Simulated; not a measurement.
# Mn3ZnN: parallel and opposed starts, part 2 of 2

Does Mn3ZnN prefer parallel or opposed moments?

Plane-wave spin-polarised DFT; first run at PBEsol; each input names its own settings.

So far, largest site moment (μB): step 2 (start 1: ferro +++) 2.03; step 3 (run 2 (antiferro q=(0,0,1/2) +−+−+−)) 2.33; step 4 (order 3, typed as antiferro q=(0,1/2,1/2) +−+−+−) 2.40; step 5 (order 4, typed as antiferro q=(0,0,1/2) +−−++−) 2.37.

### 6. Start 5: antiferro q=(1/2,1/2,1/2) +−+−+−

Level of this step: PBEsol; plane-wave spin-polarised DFT, collinear, default PAW files, self-consistent single point.

This order needs a doubled cell of 10 atoms.

This run holds the same structure in another cell (a 3.902 → 7.804 Å, b 3.902 → 5.518 Å, c 7.804 → 5.518 Å, α 90.0 → 60.0°, β 90.0 → 45.0°, γ 90.0 → 45.0°).

File input.yaml:

```yaml
crystal:
  lattice:
    - [7.804, 0.0, 0.0]
    - [3.902, 3.902, 0.0]
    - [3.902, 0.0, 3.902]
  atoms:
    - { symbol: Mn, position: [0.5, 0.5, 0.5], spin: 3.5 }
    - { symbol: Mn, position: [0.0, 0.5, 0.5], spin: -3.5 }
    - { symbol: Mn, position: [0.0, 0.0, 0.5], spin: 3.5 }
    - { symbol: Mn, position: [0.5, 0.0, 0.5], spin: -3.5 }
    - { symbol: Mn, position: [0.0, 0.5, 0.0], spin: 3.5 }
    - { symbol: Mn, position: [0.5, 0.5, 0.0], spin: -3.5 }
    - { symbol: Zn, position: [0.0, 0.0, 0.0] }
    - { symbol: Zn, position: [0.5, 0.0, 0.0] }
    - { symbol: "N", position: [0.75, 0.5, 0.5] }
    - { symbol: "N", position: [0.25, 0.5, 0.5] }
magnetization:
  spin_polarized: true
kpoints:
  mp_grid: { grid: [5, 10, 10] }
hamiltonian:
  xc: pbesol
scf:
  occupations: { method: fermi_dirac, width: 0.05 }
  lower_state_search: "off"
checkpoint:
  write: ground.run
  compress: false
  write_wavefunctions: false
  write_every: 100000
```

Run with:

```console
$ dft run input.yaml --threads 8 --pin off --max-ram 15360MiB --backend cpu --events-out ev --progress --plain --runs-dir out
```

Numbers of over 12 decimals in the logs are rounded to 6 here.

Output:

```text
[...]
Crystal: 10 atoms, lattice volume = 118.821 Å³
Basis set: ecut = 420 eV, 2277 PW (Γ)
Bands: 87, of which v1, the nominal top of the filled ones, is band 62 counted from 1 (61 counted from 0)
Symmetry: 12 space group operations
[...]
k-points: 58 of 500
[...]
Starting moments: Σ|m| = 21 μB on 6 of 10 sites
[...]
Free energy (F): -30533.269839 eV
[...]
Internal energy: -30533.155161 eV  (E = F + TS)
E sigma→0 (E₀):  -30533.212500 eV
Entropy (-TS):   -0.114678 eV (-11.468 meV/atom)
Fermi energy:    14.850016 eV
[...]
[key lines of the parts left out:]
SCF converged after 15 iterations
Magnetization: 0.0000 μB (62.0000 up, 62.0000 down)
```

The job ended after 7.8 s (8 threads of Arm Neoverse V1, shared host; peak memory 1.3 GiB).

The run ends antiferromagnetic, with moments up to 1.99 μB, 16.8 meV an atom below the first run in free energy.

### 7. Start 6: ferri ++−

input.yaml, the sections that differ from step 6:

```yaml
crystal:
  lattice:
    - [3.902, 0.0, 0.0]
    - [0.0, 3.902, 0.0]
    - [0.0, 0.0, 3.902]
  atoms:
    - { symbol: Mn, position: [0.0, 0.5, 0.5], spin: 3.5 }
    - { symbol: Mn, position: [0.5, 0.0, 0.5], spin: 3.5 }
    - { symbol: Mn, position: [0.5, 0.5, 0.0], spin: -3.5 }
    - { symbol: Zn, position: [0.0, 0.0, 0.0] }
    - { symbol: "N", position: [0.5, 0.5, 0.5] }
kpoints:
  mp_grid: { grid: [10, 10, 10] }
# magnetization, hamiltonian, scf, checkpoint: as in step 6
```

Output:

```text
[...]
Crystal: 5 atoms, lattice volume = 59.410 Å³
Basis set: ecut = 420 eV, 1189 PW (Γ)
Bands: 44, of which v1, the nominal top of the filled ones, is band 31 counted from 1 (30 counted from 0)
Symmetry: 16 space group operations
[...]
k-points: 126 of 1000
[...]
Starting moments: Σ|m| = 10.5 μB on 3 of 5 sites
[...]
Absolute magnetization: 7.1304 μB (∫|ρ↑−ρ↓|, with the PAW one-centre terms)
[...]
Per-site moments (μB) at R_I (Å): [(1.677676, 0.804788), (1.677676, 0.804788), (-2.476850, 0.804788), (-0.028509, 1.138141), (-0.027711, 0.804788)]
Free energy (F): -15266.678404 eV
[...]
Internal energy: -15266.637842 eV  (E = F + TS)
E sigma→0 (E₀):  -15266.658123 eV
Entropy (-TS):   -0.040562 eV (-8.112 meV/atom)
Fermi energy:    14.866176 eV
[...]
[key lines of the parts left out:]
SCF converged after 18 iterations
Magnetization: 0.9028 μB (31.4514 up, 30.5486 down)
```

Run time: 9.7 s. Hardware: 8 threads; peak memory 0.77 GiB.

The run ends ferrimagnetic, with moments up to 2.48 μB, 25.4 meV an atom below the first run in free energy.

### 8. Energies of the orders

Lowest of the starts tried; no proof of the ground state. Ranking, by row:

| typed order | final state | order kept | energy over the lowest (meV an atom) | energy (meV a magnetic atom) | largest moment (μB) | net moment (μB a cell) | atoms |
| --- | --- | --- | --- | --- | --- | --- | --- |
| antiferro q=(0,0,1/2) +--++- | antiferromagnetic | yes | 0 | 0 | 2.373 | 0 | 10 |
| antiferro q=(0,1/2,1/2) +-+-+- | antiferromagnetic | yes | 11.75 | 19.58 | 2.405 | 0 | 10 |
| ferri ++- | ferrimagnetic | yes | 21.78 | 36.3 | 2.477 | 0.903 | 5 |
| antiferro q=(0,0,1/2) +-+-+- | antiferromagnetic | yes | 28.4 | 47.33 | 2.333 | 0 | 10 |
| antiferro q=(1/2,1/2,1/2) +-+-+- | antiferromagnetic | yes | 30.48 | 50.79 | 1.988 | 0 | 10 |
| ferro +++ | ferromagnetic | yes | 47.23 | 78.71 | 2.034 | 6.759 | 5 |

### 9. Against a Heisenberg model

Couplings from a run on the lowest state (constrained moments), the nearest shells, then any above a tenth of the largest J:

| pair | distance (Å) | mean J (meV) | range within the shell (meV) |
| --- | --- | --- | --- |
| Mn–Mn | 2.76 | 1.94 | 7.6 |
| Mn–Mn | 3.90 | -3.11 | 31 |
| Mn–Mn | 4.78 | -1.76 | 5.8 |
| Mn–Mn | 5.52 | 2.00 | 4.2 |
| Mn–Mn | 6.17 | 0.0243 | 4.6 |

With E = −Σ J e·e over ordered pairs, summed pair by pair out to 6.76 Å, the orders cost (meV a magnetic atom):

| typed order | self-consistent | from the couplings |
| --- | --- | --- |
| antiferro q=(0,0,1/2) +--++- | 0.0 | 0.0 |
| antiferro q=(0,1/2,1/2) +-+-+- | 19.6 | -30.3 |
| ferri ++- | 36.3 | -24.1 |
| antiferro q=(0,0,1/2) +-+-+- | 47.3 | -47.4 |
| antiferro q=(1/2,1/2,1/2) +-+-+- | 50.8 | -45.2 |
| ferro +++ | 78.7 | 8.2 |

### 10. What came out

- lowest state found: antiferromagnetic (typed antiferro q=(0,0,1/2) +−−++−)
- largest site moment in that state: 2.37 μB
- net moment a cell in that state: 0 μB
- next state: antiferromagnetic, 19.6 meV a magnetic atom higher

In words: Of the runs that finished, the antiferromagnetic state from the start «antiferro q=(0,0,1/2) +−−++−» lies lowest, with moments up to 2.37 μB, 20 meV a magnetic atom below the next, another antiferromagnetic state. A coupling run on the lowest state with moments reads a negative rotation (-443 meV a cell at q = (0.00, 0.00, 0.00) of its cell, a point of a coarse mesh), so another order, collinear or not, may lie lower; for orders in the ranking the self-consistent energies outweigh this reading. The couplings rank the orders otherwise than the self-consistent runs; why was not tested.

**Limits.** Only free energies at a smearing of 0.05 eV are compared; with states at the Fermi level the differences shift at zero width. Only 6 distinct end states were reached, which is no proof of the ground state: further patterns and wavevectors are not in the ranking. The cell is a database entry; whether it is the phase that this substance takes at low temperature was not checked, so the results belong to this structure alone. The program's own search for lower states was off in the run that this rests on.

[Logs and program files are shortened in this print: banners, set-up blocks, solver, clock and traceback lines can be left out without a mark of their own.]

[Logs are printed without paths, hosts, clocks, repeated set-up lines and the standing remarks that a program may print on its own settings, such as how far it seeks lower states.]

[Hosts, paths, dates, database ids (printed as entryN), source tags and the programs' standing remarks are cut or masked in the printed files.]

[Where a cell is said to come from a database of computed structures, the database is the Materials Project.]
